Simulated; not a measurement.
# SnS sheet: optical absorption, part 2 of 2

Aim: how much light one layer of SnS absorbs, and at which energies.

DFT, PBE, plane-wave PAW, default files, scalar-relativistic, independent-particle optical response without local fields.

So far: The structure; Relaxation.

## Step 3: Ground state and bands

First the ground state: is it a metal or has it a gap?

This step: DFT, PBE, plane-wave PAW, default files, scalar-relativistic, ground state.

The cell differs from the one that the last finished run ended in (c 29.651 → 17.860 Å).

Input file input.yaml:

```yaml
crystal:
  lattice:
    - [4.333209989, 0.0, 0.0]
    - [0.0, 4.0664074437, 0.0]
    - [0.0, 0.0, 17.86]
  atoms:
    - { symbol: Sn, position: [0.0078833684, 0.0, 0.5799282411] }
    - { symbol: Sn, position: [0.5078833684, 0.5, 0.4200717589] }
    - { symbol: S, position: [0.0912166316, 0.0, 0.4361547751] }
    - { symbol: S, position: [0.5912166316, 0.5, 0.5638452249] }
kpoints:
  mp_grid: { grid: [6, 7, 1] }
  band_path:
    path:
      - [0.0, 0.0, 0.0]
      - [-0.5, 0.0, 0.0]
      - [-0.5, -0.5, 0.0]
      - [0.0, -0.5, 0.0]
      - [0.0, 0.0, 0.0]
      - [-0.5, -0.5, 0.0]
    npoints: 12
scf:
  occupations: { method: fermi_dirac, width: 0.05 }
  n_extra_bands: 8
hamiltonian:
  xc: pbe
  pseudopotentials: { kind: paw }
output:
  forces: true
  stress: true
  populations: true
  write_bands: true
```

Launch:

```
$ dft run input.yaml --threads 4 --pin off --max-ram 8192MiB --backend cpu --events-out ev --progress --plain --runs-dir out
```

Numbers of over 12 decimals in the logs are rounded to 6 here.

What it wrote:

```text
[...]
Crystal: 4 atoms, lattice volume = 314.704 Å³
Basis set: ecut = 420 eV, 6141 PW (Γ), exchange–correlation on 60×60×240 points (8 copies of the dense FFT grid, shifted against one another)
Bands: 28, of which v1, the nominal top of the filled ones, is band 20 counted from 1 (19 counted from 0)
Symmetry: 4 space group operations
[...]
k-points: 16 of 42 (time reversal used)
[...]
SCF iter   1: F=—  HF=-13854.198984 eV  |F-HF|=—  |Δ(HF+E_count)|=         —  Δρ=1.25e-3  dr2=1.06e-2  ethr=1.77e-3  ⟨swp⟩=7.8  Hψ=2439  notcnv=0  defer=1
[...]
SCF iter   7: F=-13854.198192 eV  HF=-13854.198192 eV  |F-HF|=1.88e-8  |Δ(HF+E_count)|=   5.12e-8  Δρ=2.62e-6  dr2=3.52e-8  ethr=2.50e-10  ⟨swp⟩=11.8  Hψ=2126  notcnv=0
SCF 1 converged in 7 iterations: F = -13854.198192 eV  dr2 = 3.52e-8
[...]
NSCF: frozen V_eff on 61 k-points
SCF converged after 7 iterations
Free energy (F): -13854.198192 eV
[...]
Internal energy: -13854.198192 eV  (E = F + TS)
E sigma→0 (E₀):  -13854.198192 eV
Entropy (-TS):   -0.000000 eV (-0.000 meV/atom)
Fermi energy:    -0.076959 eV
[...]
--- Forces (eV/Å), atoms counted from 1 ---
  atom   1  Sn    -0.00053690     0.00000000    -0.00040370
  atom   2  Sn    -0.00053690     0.00000000     0.00040370
  atom   3  S      0.00054955    -0.00000000     0.00021120
  atom   4  S      0.00054955    -0.00000000    -0.00021120
  max |Σ_I F_I| component: 2.53e-5 eV/Å
--- Stress (GPa, compression-positive) ---
       -0.024987       0.000000       0.000000
        0.000000       0.012627       0.000000
        0.000000       0.000000      -0.001051
  P = ⅓ Tr σ = -0.0045 GPa (-0.045 kbar)
--- Band table (eV; the first three rows and the last of 16) ---
  k-point 0: bands = [... 16 lower, -3.7128, -2.4597, -2.4448, -0.9307, 0.9553, 2.6161, 3.0098, 3.2999, ... 4 higher]
  k-point 1: bands = [... 16 lower, -3.5457, -2.4655, -2.0435, -1.0379, 1.1170, 2.5785, 2.9493, 3.0068, ... 4 higher]
  k-point 2: bands = [... 16 lower, -3.1377, -2.3848, -1.4032, -1.3403, 1.2845, 1.5948, 2.3315, 2.6301, ... 4 higher]
  k-point 15: bands = [... 16 lower, -3.8014, -3.8014, -2.2134, -2.2134, 2.7816, 2.7816, 3.6747, 3.6747, ... 4 higher]
--- Löwdin populations: 4 sites ---
  site symbol       q [e]
     0     Sn     13.5305
     1     Sn     13.5305
     2      S      6.3980
     3      S      6.3980
  spilling = 0.003573 (of n_electrons = 40.000000)
```

Wall time 7.8 s (4 threads of Arm Neoverse V2, shared host); peak memory 0.71 GiB.

This step gave:

| Item | Value |
| --- | --- |
| free energy | -13854.1982 eV |
| Fermi energy | -0.07696 eV |
| gap by band count | 1.621 eV |
| electrons | 40 |
| symmetry operations | 4 |
| gap on the path | 1.498 eV |
| least direct gap on the path | 1.659 eV |

There is a gap, 1.50 eV on the path, so no carriers' term is needed.

Electronic bands along the path, in eV, zero at the Fermi level; v1 is the highest filled band, c1 the lowest empty one:

| point | v4 | v3 | v2 | v1 | c1 | c2 | c3 | c4 |
| --- | --- | --- | --- | --- | --- | --- | --- | --- |
| Γ | -3.64 | -2.38 | -2.37 | -0.85 | 1.03 | 2.69 | 3.09 | 3.38 |
| halfway | -3.06 | -2.28 | -1.27 | -1.25 | 1.55 | 1.68 | 2.70 | 2.80 |
| X | -2.53 | -2.53 | -1.00 | -1.00 | 1.26 | 1.26 | 2.42 | 2.42 |
| halfway | -2.93 | -2.93 | -1.80 | -1.80 | 2.14 | 2.14 | 3.27 | 3.27 |
| S | -3.88 | -3.88 | -2.13 | -2.13 | 2.93 | 2.93 | 3.79 | 3.79 |
| halfway | -3.04 | -3.04 | -1.91 | -1.91 | 1.97 | 1.97 | 3.15 | 3.15 |
| Y | -2.54 | -2.54 | -1.23 | -1.23 | 1.08 | 1.08 | 2.11 | 2.11 |
| halfway | -3.18 | -2.32 | -1.49 | -1.18 | 1.52 | 1.66 | 2.60 | 2.92 |
| Γ | -3.64 | -2.38 | -2.37 | -0.85 | 1.03 | 2.69 | 3.09 | 3.38 |
| halfway | -3.18 | -2.29 | -1.80 | -1.02 | 1.42 | 2.23 | 2.28 | 3.45 |
| S | -3.88 | -3.88 | -2.13 | -2.13 | 2.93 | 2.93 | 3.79 | 3.79 |

## Step 4: Spectrum

With the density converged, the vertical transitions are summed over the zone.

This step: DFT, PBE, plane-wave PAW, default files, scalar-relativistic, independent-particle optical response without local fields.

input.yaml, the sections that differ from step 3:

```yaml
kpoints:
  mp_grid: { grid: [6, 7, 1] }
scf:
  occupations: { method: fixed }
output:
  optics:
    e_range: [0, 15]
    de: 0.05
    sigma: 0.15
    nscf_kmesh: { grid: [12, 12, 1] }
    bands: { spectra_wanted_up_to: 15 }
# crystal, hamiltonian: as in step 3
```

What it wrote:

```text
[...]
Crystal: 4 atoms, lattice volume = 314.704 Å³
Basis set: ecut = 420 eV, 6141 PW (Γ)
Bands: 24, of which v1, the nominal top of the filled ones, is band 20 counted from 1 (19 counted from 0)
Symmetry: 4 space group operations
[...]
k-points: 16 of 42 (time reversal used)
[...]
SCF iter   1: F=—  HF=-13854.199154 eV  |F-HF|=—  |Δ(HF+E_count)|=         —  Δρ=1.20e-3  dr2=9.45e-3  ethr=1.77e-3  ⟨swp⟩=4.9  Hψ=1576  notcnv=0  defer=29
[...]
SCF iter  10: F=-13854.198187 eV  HF=-13854.198187 eV  |F-HF|=1.27e-11  |Δ(HF+E_count)|=  1.46e-11  Δρ=3.44e-8  dr2=6.05e-12  ethr=1.00e-12  ⟨swp⟩=7.5  Hψ=1594  notcnv=0
SCF 1 converged in 10 iterations: F = -13854.198187 eV  dr2 = 6.05e-12
[...]
output.optics: what the bands over the 88 summed would add to eps1, eps2 and the energy-loss function is held between a lower and an upper bound (7 Lanczos steps). eps1, eps2 and their loss function (loss_summed_bands) are given on every row as the summed bands alone make them. Along an axis, on a row where the two bounds hold the loss function to about 1 % of the greater of itself and 0.5 % of |1/eps|, its cell (loss_completed) is given, with the completed eps1 and eps2 that it is formed of (a cell that is left empty reads nan in the table and null in the record). The two bounds hold it so along every axis on all 301 rows up to 15.000 eV. [rest of the remark cut]
SCF converged after 10 iterations
Free energy (F): -13854.198187 eV
[...]
Internal energy: -13854.198187 eV  (E = F + TS)
E sigma→0 (E₀):  -13854.198187 eV
Fermi energy:    -0.895134 eV
[...]
--- Band table (eV; the first three rows and the last of 16) ---
  k-point 0: bands = [... 16 lower, -3.7127, -2.4596, -2.4447, -0.9307, 0.9556, 2.6162, 3.0112, 3.3002]
  k-point 1: bands = [... 16 lower, -3.5456, -2.4654, -2.0435, -1.0378, 1.1174, 2.5786, 2.9494, 3.0074]
  k-point 2: bands = [... 16 lower, -3.1376, -2.3846, -1.4031, -1.3402, 1.2845, 1.5951, 2.3316, 2.6302]
  k-point 15: bands = [... 16 lower, -3.8014, -3.8014, -2.2134, -2.2134, 2.7817, 2.7817, 3.6747, 3.6747]
```

The job ended after 84 s (4 threads; peak memory 1.7 GiB).

Read-outs, printed or worked out from the files:

| Quantity | Value |
| --- | --- |
| static polarisability along x | 6.050 Å |
| onset (0.5 % absorbance, or the direct gap if higher) | 1.659 eV |
| strongest absorbance peak | 3.268 eV |
| peak absorbance | 20.77 % |
| least direct gap on the mesh | 1.659 eV |
| bands summed | 88 |
| spectra valid up to | 20.35 eV |
| program's estimate of the k-sum error in Im epsilon | 0.05 % |
| electrons in the f-sum | 22.62 |

The absorbance of the free sheet has structure finer than the step of the table below, so its rows give means over 0.5 eV, whole bins alone (the curve runs from 0 to 15 eV). Peaks (eV: height): E ∥ x 2.50: 19.0, 3.25: 20.7, 6.80: 10.9, 8.30: 9.06; E ∥ y 2.50: 19.5, 3.30: 20.0, 6.75: 11.1, 8.20: 9.37.

The absorbance of the free sheet by photon energy; means over each step:

| photon energy (eV) | E ∥ x (%) | E ∥ y (%) |
| --- | --- | --- |
| 1.0 | 3.8e-5 | 0 |
| 1.5 | 1.02 | 0.200 |
| 2.0 | 4.73 | 4.65 |
| 2.5 | 14.9 | 15.5 |
| 3.0 | 13.6 | 14.2 |
| 3.5 | 17.8 | 17.7 |
| 4.0 | 13.7 | 14.5 |
| 4.5 | 11.0 | 12.2 |
| 5.0 | 10.3 | 10.6 |
| 5.5 | 8.45 | 8.82 |
| 6.0 | 7.50 | 8.75 |
| 6.5 | 9.24 | 10.5 |
| 7.0 | 8.48 | 8.00 |
| 7.5 | 5.50 | 4.67 |
| 8.0 | 6.04 | 7.24 |
| 8.5 | 7.38 | 7.58 |
| 9.0 | 6.80 | 6.64 |
| 9.5 | 7.06 | 5.89 |
| 10.0 | 6.03 | 4.54 |
| 10.5 | 5.55 | 4.28 |
| 11.0 | 4.66 | 4.05 |
| 11.5 | 4.35 | 3.57 |
| 12.0 | 2.86 | 3.03 |
| 12.5 | 2.74 | 2.80 |
| 13.0 | 2.47 | 2.30 |
| 13.5 | 2.40 | 2.27 |
| 14.0 | 2.04 | 2.00 |
| 14.5 | 1.77 | 1.88 |

The Im polarisability per area has structure finer than the step of the table below, so its rows give means over 0.5 eV, whole bins alone (the curve runs from 0 to 15 eV). Peaks (eV: height): E ∥ x 2.50: 15.0, 3.25: 12.9; E ∥ y 2.50: 15.5, 3.25: 12.2.

The Im polarisability per area by photon energy; means over each step:

| photon energy (eV) | E ∥ x (Å) | E ∥ y (Å) |
| --- | --- | --- |
| 1.0 | 4.8e-5 | 0 |
| 1.5 | 1.00 | 0.187 |
| 2.0 | 3.89 | 3.79 |
| 2.5 | 11.2 | 11.8 |
| 3.0 | 8.36 | 8.73 |
| 3.5 | 9.95 | 9.81 |
| 4.0 | 6.38 | 6.79 |
| 4.5 | 4.35 | 4.88 |
| 5.0 | 3.62 | 3.74 |
| 5.5 | 2.65 | 2.78 |
| 6.0 | 2.13 | 2.51 |
| 6.5 | 2.47 | 2.85 |
| 7.0 | 2.11 | 1.99 |
| 7.5 | 1.22 | 1.03 |
| 8.0 | 1.26 | 1.54 |
| 8.5 | 1.48 | 1.53 |
| 9.0 | 1.27 | 1.24 |
| 9.5 | 1.26 | 1.04 |
| 10.0 | 1.01 | 0.749 |
| 10.5 | 0.881 | 0.670 |
| 11.0 | 0.700 | 0.603 |
| 11.5 | 0.622 | 0.506 |
| 12.0 | 0.387 | 0.409 |
| 12.5 | 0.354 | 0.363 |
| 13.0 | 0.306 | 0.285 |
| 13.5 | 0.287 | 0.270 |
| 14.0 | 0.234 | 0.229 |
| 14.5 | 0.195 | 0.208 |

Re polarisability per area against photon energy:

| photon energy (eV) | E ∥ x (Å) | E ∥ y (Å) |
| --- | --- | --- |
| 0.0 | 6.05 | 6.06 |
| 0.5 | 6.23 | 6.23 |
| 1.0 | 6.92 | 6.85 |
| 1.5 | 9.46 | 8.56 |
| 2.0 | 9.57 | 11.2 |
| 2.5 | 6.58 | 7.50 |
| 3.0 | 6.01 | 5.43 |
| 3.5 | -1.20 | -1.08 |
| 4.0 | -3.35 | -2.70 |
| 4.5 | -1.56 | -1.80 |
| 5.0 | -2.17 | -2.12 |
| 5.5 | -1.84 | -1.92 |
| 6.0 | -1.31 | -1.15 |
| 6.5 | -0.813 | -1.54 |
| 7.0 | -2.27 | -2.56 |
| 7.5 | -1.39 | -1.37 |
| 8.0 | -0.529 | -0.539 |
| 8.5 | -1.38 | -1.49 |
| 9.0 | -0.961 | -1.21 |
| 9.5 | -1.20 | -1.41 |
| 10.0 | -1.06 | -1.16 |
| 10.5 | -1.08 | -1.05 |
| 11.0 | -1.04 | -0.971 |
| 11.5 | -1.05 | -0.956 |
| 12.0 | -0.972 | -0.872 |
| 12.5 | -0.796 | -0.790 |
| 13.0 | -0.734 | -0.743 |
| 13.5 | -0.688 | -0.646 |
| 14.0 | -0.637 | -0.613 |
| 14.5 | -0.560 | -0.555 |
| 15.0 | -0.512 | -0.507 |

## Step 5: Static response with local fields

A static field by perturbation theory: the induced potential is included, and the Born charges come with it.

This step: DFT, PBE, plane-wave PAW, default files, scalar-relativistic, static field response by perturbation theory with local fields.

input.yaml, the sections that differ from step 4:

```yaml
crystal:
  lattice:
    - [4.333209989, 0.0, 0.0]
    - [0.0, 4.0664074437, 0.0]
    - [0.0, 0.0, 17.86]
  atoms:
    - { symbol: Sn, position: [0.0078833684, 0.0, 0.5799282411] }
    - { symbol: Sn, position: [0.5078833684, 0.5, 0.4200717589] }
    - { symbol: S, position: [0.0912166316, 0.0, 0.4361547751] }
    - { symbol: S, position: [0.5912166316, 0.5, 0.5638452249] }
  periodic: [true, true, false]
dielectric: {}
# kpoints, scf, hamiltonian: as in step 4
# output: removed
```

What it wrote:

```text
[...]
Warning: crystal.symmetry: narrowed to the stabiliser of the run's FFT grids — unitary ops 4 → 2. A dielectric: run reduces its k-points by its symmetry operations and, unless it solves one direction alone, fills in the field directions that it does not solve by them, which is exact only for operations that map its FFT grids onto themselves: under any other, a row that it fills in would bear another direction's share of the grids' error, or an atom's Born charges a like atom's. Excluded: 2 operations. The run can therefore solve more perturbations, solve them on more k-points, or both, and cost more. [rest of the remark cut]
[...]
Crystal: 4 atoms, lattice volume = 519.985 Å³
Basis set: ecut = 420 eV, 10137 PW (Γ), exchange–correlation on 60×60×400 points (8 copies of the dense FFT grid, shifted against one another)
Bands: 24, of which v1, the nominal top of the filled ones, is band 20 counted from 1 (19 counted from 0)
Symmetry: 4 space group operations
k-points: 22 of 42 (irreducible under 1 space group operation, time reversal used)
[...]
SCF iter   1: F=—  HF=-13854.198856 eV  |F-HF|=—  |Δ(HF+E_count)|=         —  Δρ=9.31e-4  dr2=9.26e-3  ethr=1.77e-3  ⟨swp⟩=7.6  Hψ=2702  notcnv=0  defer=42
[...]
SCF iter   9: F=-13854.198188 eV  HF=-13854.198188 eV  |F-HF|=3.62e-10  |Δ(HF+E_count)|=  4.44e-10  Δρ=1.34e-7  dr2=8.24e-11  ethr=1.00e-12  ⟨swp⟩=10.9  Hψ=3152  notcnv=0
SCF 1 converged in 9 iterations: F = -13854.198188 eV  dr2 = 8.24e-11
[...]
DFPT response loops at Γ: preconditioner auto → none (the input reference at scf.mixing.eps_inf says where Resta's filter doesn't serve); β = 0.50; Broyden in place of MSR1
── the response to a field inside a basis, on 10×10×1 k-points: an SCF that follows is theirs, and a resumed run solves both again ──
Bands: 21, of which v1, the nominal top of the filled ones, is band 20 counted from 1 (19 counted from 0)
k-points: 25 of 100 (irreducible under 2 space group operations, time reversal used)
[...]
Eigensolver: Dense (25 Hₖ)
SCF iter   1: F=—  HF=-13854.188595 eV  |F-HF|=—  |Δ(HF+E_count)|=         —  Δρ=5.41e-5  dr2=6.83e-6  ethr=1.00e-1
[...]
SCF iter   4: F=-13854.188600 eV  HF=-13854.188600 eV  |F-HF|=5.69e-10  |Δ(HF+E_count)|=   2.02e-7  Δρ=1.86e-6  dr2=1.86e-8  ethr=8.87e-10
SCF 1 converged in 4 iterations: F = -13854.188600 eV  dr2 = 1.86e-8
[...]
SCF converged after 9 iterations
Free energy (F): -13854.198188 eV
[...]
Internal energy: -13854.198188 eV  (E = F + TS)
E sigma→0 (E₀):  -13854.198188 eV
Fermi energy:    -4.772910 eV
[...]
--- Band table (eV; the first three rows and the last of 22) ---
  k-point 0: bands = [... 16 lower, -7.5904, -6.3373, -6.3225, -4.8084, -2.9227, -1.2616 (-1.2616°), -0.8506, -0.5690]
  k-point 1: bands = [... 16 lower, -7.4234, -6.3432, -5.9212, -4.9156, -2.7610, -1.2990 (-1.2989°), -0.9285, -0.8664]
  k-point 2: bands = [... 16 lower, -7.0154, -6.2624, -5.2809, -5.2180, -2.5932, -2.2831, -1.5462, -1.2476]
  k-point 21: bands = [... 16 lower, -7.6791, -7.6791, -6.0911, -6.0911, -1.0962, -1.0962, -0.2031, -0.2031]
  ° read free of the cell's end (the report's vacuum.weakly_bound_levels)
--- Dielectric response (ions clamped): 3 representative field directions + reference, inside a basis on a mesh of 100 k-points (Σ response iterations 18) ---
  ε∞ (high-frequency dielectric tensor):
        3.376007     0.000000     0.000000
        0.000000     3.424592     0.000000
        0.000000     0.000000     1.181478
  α∞ (the layer's polarisability for a field applied outside it; Å, Gaussian; ε∞ is over the cell's 29.510 Å):
        5.579666     0.000000     0.000000
        0.000000     5.693759     0.000000
        0.000000     0.000000     0.426172
  Born effective charges Z* (e; rows j = field, columns β = displacement):
    site 0:
         3.46503   -0.00000   -0.37273
        -0.00000    3.87709    0.00000
         0.03131   -0.00000    0.28235
    site 1:
         3.46503   -0.00000    0.37273
        -0.00000    3.87709    0.00000
        -0.03131    0.00000    0.28235
    site 2:
        -3.46503    0.00000    0.84608
         0.00000   -3.87709    0.00000
         0.06083    0.00000   -0.28235
    site 3:
        -3.46503    0.00000   -0.84608
         0.00000   -3.87709    0.00000
        -0.06083   -0.00000   -0.28235
  Z* charge neutrality: 7.578e-3 e pre-enforcement
  solved inside a basis spanned on kpoints, on 10×10×1 k-points, its susceptibility summed on 14×14×2: ε∞ is read to err by 1.2e-2, Z* by 3.4e-2 e (field_mesh: kpoints solves on kpoints); Z* is corrected for what the basis lacks
```

Elapsed: 89 s, on 4 threads; peak memory 2 GiB.

This step gave:

| Property | Result |
| --- | --- |
| static polarisability along x | 5.580 Å |

Polarisability per area with local fields (Å):

```
5.58 0.00 0.00
0.00 5.69 0.00
0.00 0.00 0.43
```

Diagonal elements. Born, by row:

| atom | Z*xx (e) | Z*yy (e) | Z*zz (e) |
| --- | --- | --- | --- |
| Sn1 | 3.465 | 3.877 | 0.282 |
| Sn2 | 3.465 | 3.877 | 0.282 |
| S3 | -3.465 | -3.877 | -0.282 |
| S4 | -3.465 | -3.877 | -0.282 |

The principal values of the polarisability per area with local fields are 0.43, 5.58 and 5.69 Å.

## Step 6: Results

```yaml
gap_on_the_path: 1.50 eV
least_direct_gap_on_the_path: 1.66 eV
static_polarisability_along_x: 6.05 Å
onset_0p5_absorbance_or_the_direct_gap_if_higher: 1.66 eV
strongest_absorbance_peak: 3.27 eV
peak_absorbance: 20.8 %
static_polarisability_along_x_static_response_with_local_fields: 5.58 Å
```

In words: At this level (PBE, independent particles) the SnS sheet has a static in-plane polarisability of 6.05 Å (5.58 Å with local fields) and absorbs 7.5 % of green light at normal incidence (E ∥ x). The gap is indirect (1.50 eV), so absorption without phonons can begin only at the direct gap of 1.66 eV. Lines 0.15 eV wide carry a tail of absorption under the direct gap, past the threshold already at 1.51 eV. In the base run the highest peak of the absorbance is 20.8 % of normally incident light, at 3.27 eV (E ∥ x, up to 15 eV). With local fields and the functional's kernel the static response is 5.58 against 6.05 for independent particles (-8 %). In the base spectrum excitons and phonon-assisted transitions are missing, and so are local fields; PBE gaps are as a rule too small, which pulls the onset down and the polarisability up. In the base run ε includes the program's bounded estimate of what the bands above those summed add. Spin-orbit coupling is left out although heavy atoms are present. In the base run the cell is 17.9 Å high, and the in-plane polarisability is (ε − 1) times that height over 4π; a run in another cell uses its own height.

[Logs are printed without paths, hosts, clocks, repeated set-up lines and the standing remarks that a program may print on its own settings, such as how far it seeks lower states.]

[Hosts, paths, dates, database ids (printed as entryN), source tags and the programs' standing remarks are cut or masked in the printed files.]
